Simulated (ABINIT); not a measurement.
# BiTeI (P3m1): changed settings of a GW run in ABINIT, part 2 of 3

A base run on BiTeI (P3m1), then changed inputs.

ABINIT 10.8.3; LDA and many-body steps on it, plane waves. Known limits of the many-body steps: not at the basis limit; no spin-orbit coupling; coarse k mesh.

So far. Step 3 (Base): The gap on the mesh goes from 1.10 eV to 1.58 eV, a correction of +0.48 eV. Step 4 (Broadening of the poles): Against G0W0 in ABINIT (3×3×2 mesh, 101 bands, screening to 108.8 eV, Godby-Needs plasmon pole), the gap moves by +0.000 eV.

## 6. Scissors in G

Level of this step: G0W0 on LDA, plane waves, norm-conserving pseudopotentials (ABINIT).

File run.abi:

```
acell 3*1.0 Angstrom
rprim 
  4.339100098403 -0.000000022834 0.000000000000
  -2.169550029426 3.757770926198 0.000000000000
  0.000000000000 0.000000000000 6.854000000000
ntypat 3
znucl 83 52 53
natom 3
typat 1 2 3
xred 
  0.000000000000 0.000000000000 0.921178872250
  0.666666666667 0.333333333333 0.675015083575
  0.333333333333 0.666666666667 0.223106034174
pp_dirpath "pseudos"
pseudos "Bi.upf, Te.upf, I.upf"
ecut 39
ngkpt 3 3 2
nshiftk 1
shiftk 0 0 0
kptopt 1
chksymbreak 0
istwfk *1
occopt 1
irdwfk 1
optdriver 4
nband 101
gwcalctyp 0
ecutsigx 39
symsigma 1
nkptgw 2
kptgw 
  0.0000000000 0.0000000000 0.5000000000
  0.0000000000 0.0000000000 0.0000000000
bdgw 
  30 35
  30 35
ecuteps 4
irdscr 1
ppmodel 1
mbpt_sciss 1.0 eV
indata_prefix "in"
outdata_prefix "out"
tmpdata_prefix "tmp"
```

The run is started by

```
OMP_NUM_THREADS=1 mpirun -n 4 abinit run.abi > log
```

The log of the run:

```text
.Version 10.8.3 of ABINIT. v10.8.2 released Aug 2026.

 Symmetries : space group P3 m 1 (#156); Bravais hP (primitive hexag.)
[... echo of the input left out ...]
== DATASET  1 ==================================================================
-   mpi_nproc: 4, omp_nthreads: 1 (-1 if OMP is not activated)

--- !DatasetInfo
iteration_state: {dtset: 1, }
dimensions: {natom: 3, nkpt: 6, mband: 101, nsppol: 1, nspinor: 1, nspden: 1, mpw: 8832, }
cutoff_energies: {ecut:  39.0, pawecutdg:  -1.0, }
electrons: {nelect:   6.40000000E+01, charge:   0.00000000E+00, occopt:   1.00000000E+00, tsmear:   1.00000000E-02, }

 SIGMA: Calculation of the GW corrections

 Based on a program developped by R.W. Godby, V. Olevano, G. Onida, and L. Reining.
 Incorporated in ABINIT by V. Olevano, G.-M. Rignanese, and M. Torrent.
.Using double precision arithmetic ; gwpc =  8

[... cell and pseudopotentials left out ...]
--------------------------------------------------------------------------------

 ==== K-mesh for the wavefunctions ====
 Number of points in the irreducible wedge :     6
[... list of points left out ...]
 Together with  6 symmetry operations and time-reversal symmetry
 yields    18 points in the full Brillouin Zone.

 ==== Q-mesh for screening function ====
 Number of points in the irreducible wedge :     6
[... list of points left out ...]
 Together with  6 symmetry operations and time-reversal symmetry
 yields    18 points in the full Brillouin Zone.

 vcoul_init : cutoff-mode = AUXILIARY_FUNCTION
 q-points for optical limit:   1
     1)      0.000010    0.000020    0.000030
 setmesh: FFT mesh size selected  =    40x   40x   75
          total number of points  =       120000

 Number of electrons calculated from density =   64.0000; Expected =   64.0000
[...]
max omega for Sigma on real axis  [eV]           0.00
 zcut for avoiding poles [eV]                     0.10
 scissor energy [eV]                              1.00

 EPSILON^-1 parameters (SCR file):
 dimension of the eps^-1 matrix on file            299
 dimension of the eps^-1 matrix used               299
 number of plane-waves for wavefunctions          8785
 number of bands                                   101
 number of q-points in IBZ                           6
 number of frequencies                               2
 number of real frequencies                          1
 number of imag frequencies                          1

 matrix elements of self-energy operator (all in [eV])

 Perturbative Calculation

--- !SelfEnergy_ee
iteration_state: {dtset: 1, }
kpoint     : [   0.000,    0.000,    0.500, ]
spin       : 1
KS_gap     :    1.101
QP_gap     :    1.675
Delta_QP_KS:    0.574
data: !SigmaeeData |
     Band     E0 <VxcDFT>   SigX SigC(E0)      Z dSigC/dE  Sig(E)    E-E0       E
       30   4.046 -13.201 -15.245   2.015   0.792  -0.262 -13.224  -0.023   4.023
       31   4.046 -13.201 -15.245   2.015   0.792  -0.262 -13.224  -0.023   4.023
       32   4.657 -13.134 -14.096   1.322   0.798  -0.253 -12.847   0.287   4.945
[...]
--- !SelfEnergy_ee
iteration_state: {dtset: 1, }
kpoint     : [   0.000,    0.000,    0.000, ]
spin       : 1
KS_gap     :    2.322
QP_gap     :    2.876
Delta_QP_KS:    0.553
data: !SigmaeeData |
     Band     E0 <VxcDFT>   SigX SigC(E0)      Z dSigC/dE  Sig(E)    E-E0       E
[...]
34   6.779 -12.602  -8.860  -2.805   0.801  -0.249 -11.653   0.949   7.728
       35   6.779 -12.602  -8.860  -2.805   0.801  -0.249 -11.653   0.949   7.728

== END DATASET(S) ==============================================================
================================================================================

 -outvars: echo values of variables after computation  --------
           etotal      0.0000000000E+00
            nband         101
             nkpt           6
          spgroup         156
 [... the other variables as echoed above ...]

 Calculation completed.
```

It took 14 s on 4 MPI ranks of Arm Neoverse V1, shared host; peak memory 1.1 GiB; 56 s of CPU time.

This step gave:

```yaml
g0w0_gap_on_the_points_computed: 1.675 eV
starting_gap_on_the_mesh: 1.101 eV
k_of_the_valence_top: 0, 0, 0.5
k_of_the_conduction_bottom: 0, 0, 0.5
z_at_the_valence_top: 0.798
z_at_the_conduction_bottom: 0.808
least_direct_g0w0_gap_on_the_computed_points: 1.675 eV
```

## 7. Fewer bands in the self-energy

Edit run.abi of step 6 so:

```diff
@@ -25,3 +25,3 @@
 optdriver 4
-nband 101
+nband 38
 gwcalctyp 0
@@ -39,3 +39,2 @@
 ppmodel 1
-mbpt_sciss 1.0 eV
 indata_prefix "in"
```

The log of the run:

```text
.Version 10.8.3 of ABINIT. v10.8.2 released Aug 2026.

 Symmetries : space group P3 m 1 (#156); Bravais hP (primitive hexag.)
[... echo of the input left out ...]
== DATASET  1 ==================================================================
-   mpi_nproc: 4, omp_nthreads: 1 (-1 if OMP is not activated)

--- !DatasetInfo
iteration_state: {dtset: 1, }
dimensions: {natom: 3, nkpt: 6, mband: 38, nsppol: 1, nspinor: 1, nspden: 1, mpw: 8832, }
cutoff_energies: {ecut:  39.0, pawecutdg:  -1.0, }
electrons: {nelect:   6.40000000E+01, charge:   0.00000000E+00, occopt:   1.00000000E+00, tsmear:   1.00000000E-02, }

 SIGMA: Calculation of the GW corrections

 Based on a program developped by R.W. Godby, V. Olevano, G. Onida, and L. Reining.
 Incorporated in ABINIT by V. Olevano, G.-M. Rignanese, and M. Torrent.
.Using double precision arithmetic ; gwpc =  8

[... cell and pseudopotentials left out ...]
--------------------------------------------------------------------------------

 ==== K-mesh for the wavefunctions ====
 Number of points in the irreducible wedge :     6
[... list of points left out ...]
 Together with  6 symmetry operations and time-reversal symmetry
 yields    18 points in the full Brillouin Zone.

 ==== Q-mesh for screening function ====
 Number of points in the irreducible wedge :     6
[... list of points left out ...]
 Together with  6 symmetry operations and time-reversal symmetry
 yields    18 points in the full Brillouin Zone.

 vcoul_init : cutoff-mode = AUXILIARY_FUNCTION
 q-points for optical limit:   1
     1)      0.000010    0.000020    0.000030
 setmesh: FFT mesh size selected  =    40x   40x   75
          total number of points  =       120000

 Number of electrons calculated from density =   64.0000; Expected =   64.0000
[...]
number of omega for Sigma on real axis              0
 max omega for Sigma on real axis  [eV]           0.00
 zcut for avoiding poles [eV]                     0.10

 EPSILON^-1 parameters (SCR file):
 dimension of the eps^-1 matrix on file            299
 dimension of the eps^-1 matrix used               299
 number of plane-waves for wavefunctions          8785
 number of bands                                   101
 number of q-points in IBZ                           6
 number of frequencies                               2
 number of real frequencies                          1
 number of imag frequencies                          1

 matrix elements of self-energy operator (all in [eV])

 Perturbative Calculation

--- !SelfEnergy_ee
iteration_state: {dtset: 1, }
kpoint     : [   0.000,    0.000,    0.500, ]
spin       : 1
KS_gap     :    1.101
QP_gap     :    1.620
Delta_QP_KS:    0.519
data: !SigmaeeData |
     Band     E0 <VxcDFT>   SigX SigC(E0)      Z dSigC/dE  Sig(E)    E-E0       E
       30   4.046 -13.201 -15.245   3.376   0.813  -0.230 -12.118   1.082   5.128
       31   4.046 -13.201 -15.245   3.376   0.813  -0.230 -12.118   1.082   5.128
       32   4.657 -13.134 -14.096   2.609   0.817  -0.224 -11.789   1.345   6.003
[...]
--- !SelfEnergy_ee
iteration_state: {dtset: 1, }
kpoint     : [   0.000,    0.000,    0.000, ]
spin       : 1
KS_gap     :    2.322
QP_gap     :    2.845
Delta_QP_KS:    0.523
data: !SigmaeeData |
     Band     E0 <VxcDFT>   SigX SigC(E0)      Z dSigC/dE  Sig(E)    E-E0       E
[...]
34   6.779 -12.602  -8.860  -1.153   0.827  -0.209 -10.462   2.140   8.919
       35   6.779 -12.602  -8.860  -1.153   0.827  -0.209 -10.462   2.140   8.919

== END DATASET(S) ==============================================================
================================================================================

 -outvars: echo values of variables after computation  --------
           etotal      0.0000000000E+00
            nband          38
             nkpt           6
          spgroup         156
 [... the other variables as echoed above ...]

 Calculation completed.
```

Run time: 8.9 s. Hardware: 4 MPI ranks; peak memory 1 GiB; 35 s of CPU time.

Numbers from this step:

| Property | Result |
| --- | --- |
| G0W0 gap on the points computed | 1.62 eV |
| starting gap on the mesh | 1.101 eV |
| k of the valence top | 0, 0, 0.5 |
| k of the conduction bottom | 0, 0, 0.5 |
| Z at the valence top | 0.817 |
| Z at the conduction bottom | 0.83 |
| least direct G0W0 gap on the computed points | 1.62 eV |

## 8. No symmetry in the self-energy

Edit run.abi of step 7 so:

```diff
@@ -25,6 +25,6 @@
 optdriver 4
-nband 38
+nband 101
 gwcalctyp 0
 ecutsigx 39
-symsigma 1
+symsigma 0
 nkptgw 2
```

The log of the run:

```text
.Version 10.8.3 of ABINIT. v10.8.2 released Aug 2026.

 Symmetries : space group P3 m 1 (#156); Bravais hP (primitive hexag.)
[... echo of the input left out ...]
== DATASET  1 ==================================================================
-   mpi_nproc: 4, omp_nthreads: 1 (-1 if OMP is not activated)

--- !DatasetInfo
iteration_state: {dtset: 1, }
dimensions: {natom: 3, nkpt: 6, mband: 101, nsppol: 1, nspinor: 1, nspden: 1, mpw: 8832, }
cutoff_energies: {ecut:  39.0, pawecutdg:  -1.0, }
[...]
Band     E0 <VxcDFT>   SigX SigC(E0)      Z dSigC/dE  Sig(E)    E-E0       E
[...]
34   6.779 -12.602  -8.860  -2.750   0.798  -0.253 -11.810   0.791   7.571
       35   6.779 -12.602  -8.860  -2.749   0.798  -0.253 -11.810   0.792   7.571

== END DATASET(S) ==============================================================
================================================================================

 -outvars: echo values of variables after computation  --------
           etotal      0.0000000000E+00
            nband         101
             nkpt           6
          spgroup         156
 [... the other variables as echoed above ...]

 Calculation completed.
```

Run time: 33 s. Hardware: 4 MPI ranks; peak memory 1.1 GiB; 2.2 min of CPU time.

This step gave:

- G0W0 gap on the points computed: 1.584 eV
- starting gap on the mesh: 1.101 eV
- k of the valence top: 0, 0, 0.5
- k of the conduction bottom: 0, 0, 0.5
- least direct G0W0 gap on the computed points: 1.584 eV

Against G0W0 in ABINIT (3×3×2 mesh, 101 bands, screening to 108.8 eV, Godby-Needs plasmon pole), the gap moves by +0.000 eV.

## 9. Contour deformation on a plasmon-pole file

Edit run.abi of step 8 so:

```diff
@@ -26,5 +26,5 @@
 nband 101
-gwcalctyp 0
+gwcalctyp 2
 ecutsigx 39
-symsigma 0
+symsigma 1
 nkptgw 2
@@ -38,3 +38,2 @@
 irdscr 1
-ppmodel 1
 indata_prefix "in"
```

The log of the run:

```text
.Version 10.8.3 of ABINIT. v10.8.2 released Aug 2026.

 Symmetries : space group P3 m 1 (#156); Bravais hP (primitive hexag.)
================================================================================
 Values of the parameters that define the memory need of the present run
     intxc =       0    ionmov =       0      iscf =       7    lmnmax =       6
     lnmax =       6     mgfft =      75  mpssoang =       3    mqgrid =    3642
     natom =       3  nloc_mem =       1    nspden =       1   nspinor =       1
    nsppol =       1      nsym =       6    n1xccc =    2501    ntypat =       3
    occopt =       1   xclevel =       1
-    mband =         101        mffmem =           1         mkmem =           2
       mpw =        8832          nfft =      172800          nkpt =           6
================================================================================
  Rough estimation (10% accuracy) of disk space for files :
================================================================================

--------------------------------------------------------------------------------
------------- Echo of variables that govern the present computation ------------
--------------------------------------------------------------------------------
 -outvars: echo values of preprocessed input variables --------
            acell      1.8897261259E+00  1.8897261259E+00  1.8897261259E+00 Bohr

             bdgw          30      35      30      35
      chksymbreak           0
             ecut      3.90000000E+01 Hartree
          ecuteps      4.00000000E+00 Hartree
         ecutsigx      3.90000000E+01 Hartree
          ecutwfn      3.90000000E+01 Hartree
-          fftalg         312
        gwcalctyp           2
           irdscr           1
[...]
setmesh: FFT mesh size selected  =    40x   40x   75
          total number of points  =       120000

 Number of electrons calculated from density =   64.0000; Expected =   64.0000
 average of density, n =  0.084861
 r_s =    1.4117
 omega_plasma =   28.1003 [eV]

 === KS Band Gaps ===
  >>>> For spin  1
   Minimum direct gap =   1.1009 [eV], located at k-point      :   0.0000  0.0000  0.5000
   Fundamental gap    =   1.1009 [eV], Top of valence bands at :   0.0000  0.0000  0.5000
                                       Bottom of conduction at :   0.0000  0.0000  0.5000
 SIGMA fundamental parameters:
 CONTOUR DEFORMATION
 number of plane-waves for SigmaX                 8785
 number of plane-waves for SigmaC and W            299
 number of plane-waves for wavefunctions          8785
 number of bands                                   101
 number of independent spin polarizations            1
 number of spinorial components                      1
 number of k-points in IBZ                           6
 number of q-points in IBZ                           6
 number of symmetry operations                       6
 number of k-points in BZ                           18
 number of q-points in BZ                           18
 number of frequencies for dSigma/dE                 9
 frequency step for dSigma/dE [eV]                0.25
 number of omega for Sigma on real axis              0
 max omega for Sigma on real axis  [eV]           0.00
 zcut for avoiding poles [eV]                     0.10

 EPSILON^-1 parameters (SCR file):
 dimension of the eps^-1 matrix on file            299
 dimension of the eps^-1 matrix used               299
 number of plane-waves for wavefunctions          8785
 number of bands                                   101
 number of q-points in IBZ                           6
 number of frequencies                               2
 number of real frequencies                          1
 number of imag frequencies                          1

 matrix elements of self-energy operator (all in [eV])

 Perturbative Calculation

--- !ERROR
message: |
    Fatal error

--- !ERROR
message: |
    Fatal error

--- from the log ---
Fatal error
```

Run time: 5.7 s. Hardware: 4 MPI ranks; peak memory 0.27 GiB.

The run stopped with an error after 5.7 s.

The fault put into this input: contour deformation on a plasmon-pole file.

(Part 2 of 3 ends here.)

[Paths, hosts, dates, memory and timing lines, banners, echoed tables and standing remarks are left out of the program output.]

[Logs are printed without paths, hosts, clocks, repeated set-up lines and the standing remarks that a program may print on its own settings, such as how far it seeks lower states.]

[Runs of the session that timed out or met a known fault of the program may be left out.]

[Hosts, paths, dates, database ids (printed as entryN), source tags and the programs' standing remarks are cut or masked in the printed files.]

[G0W0 gaps are taken among the corrected bands and points alone; a level outside them can change the order at an edge.]

[Where the unnamed code stands beside ABINIT at settings called matched, ABINIT's density can come from a denser mesh and the files from another edition; pairs whose starting gaps differed by over 0.03 eV were left out, so agreement reads better than it is.]
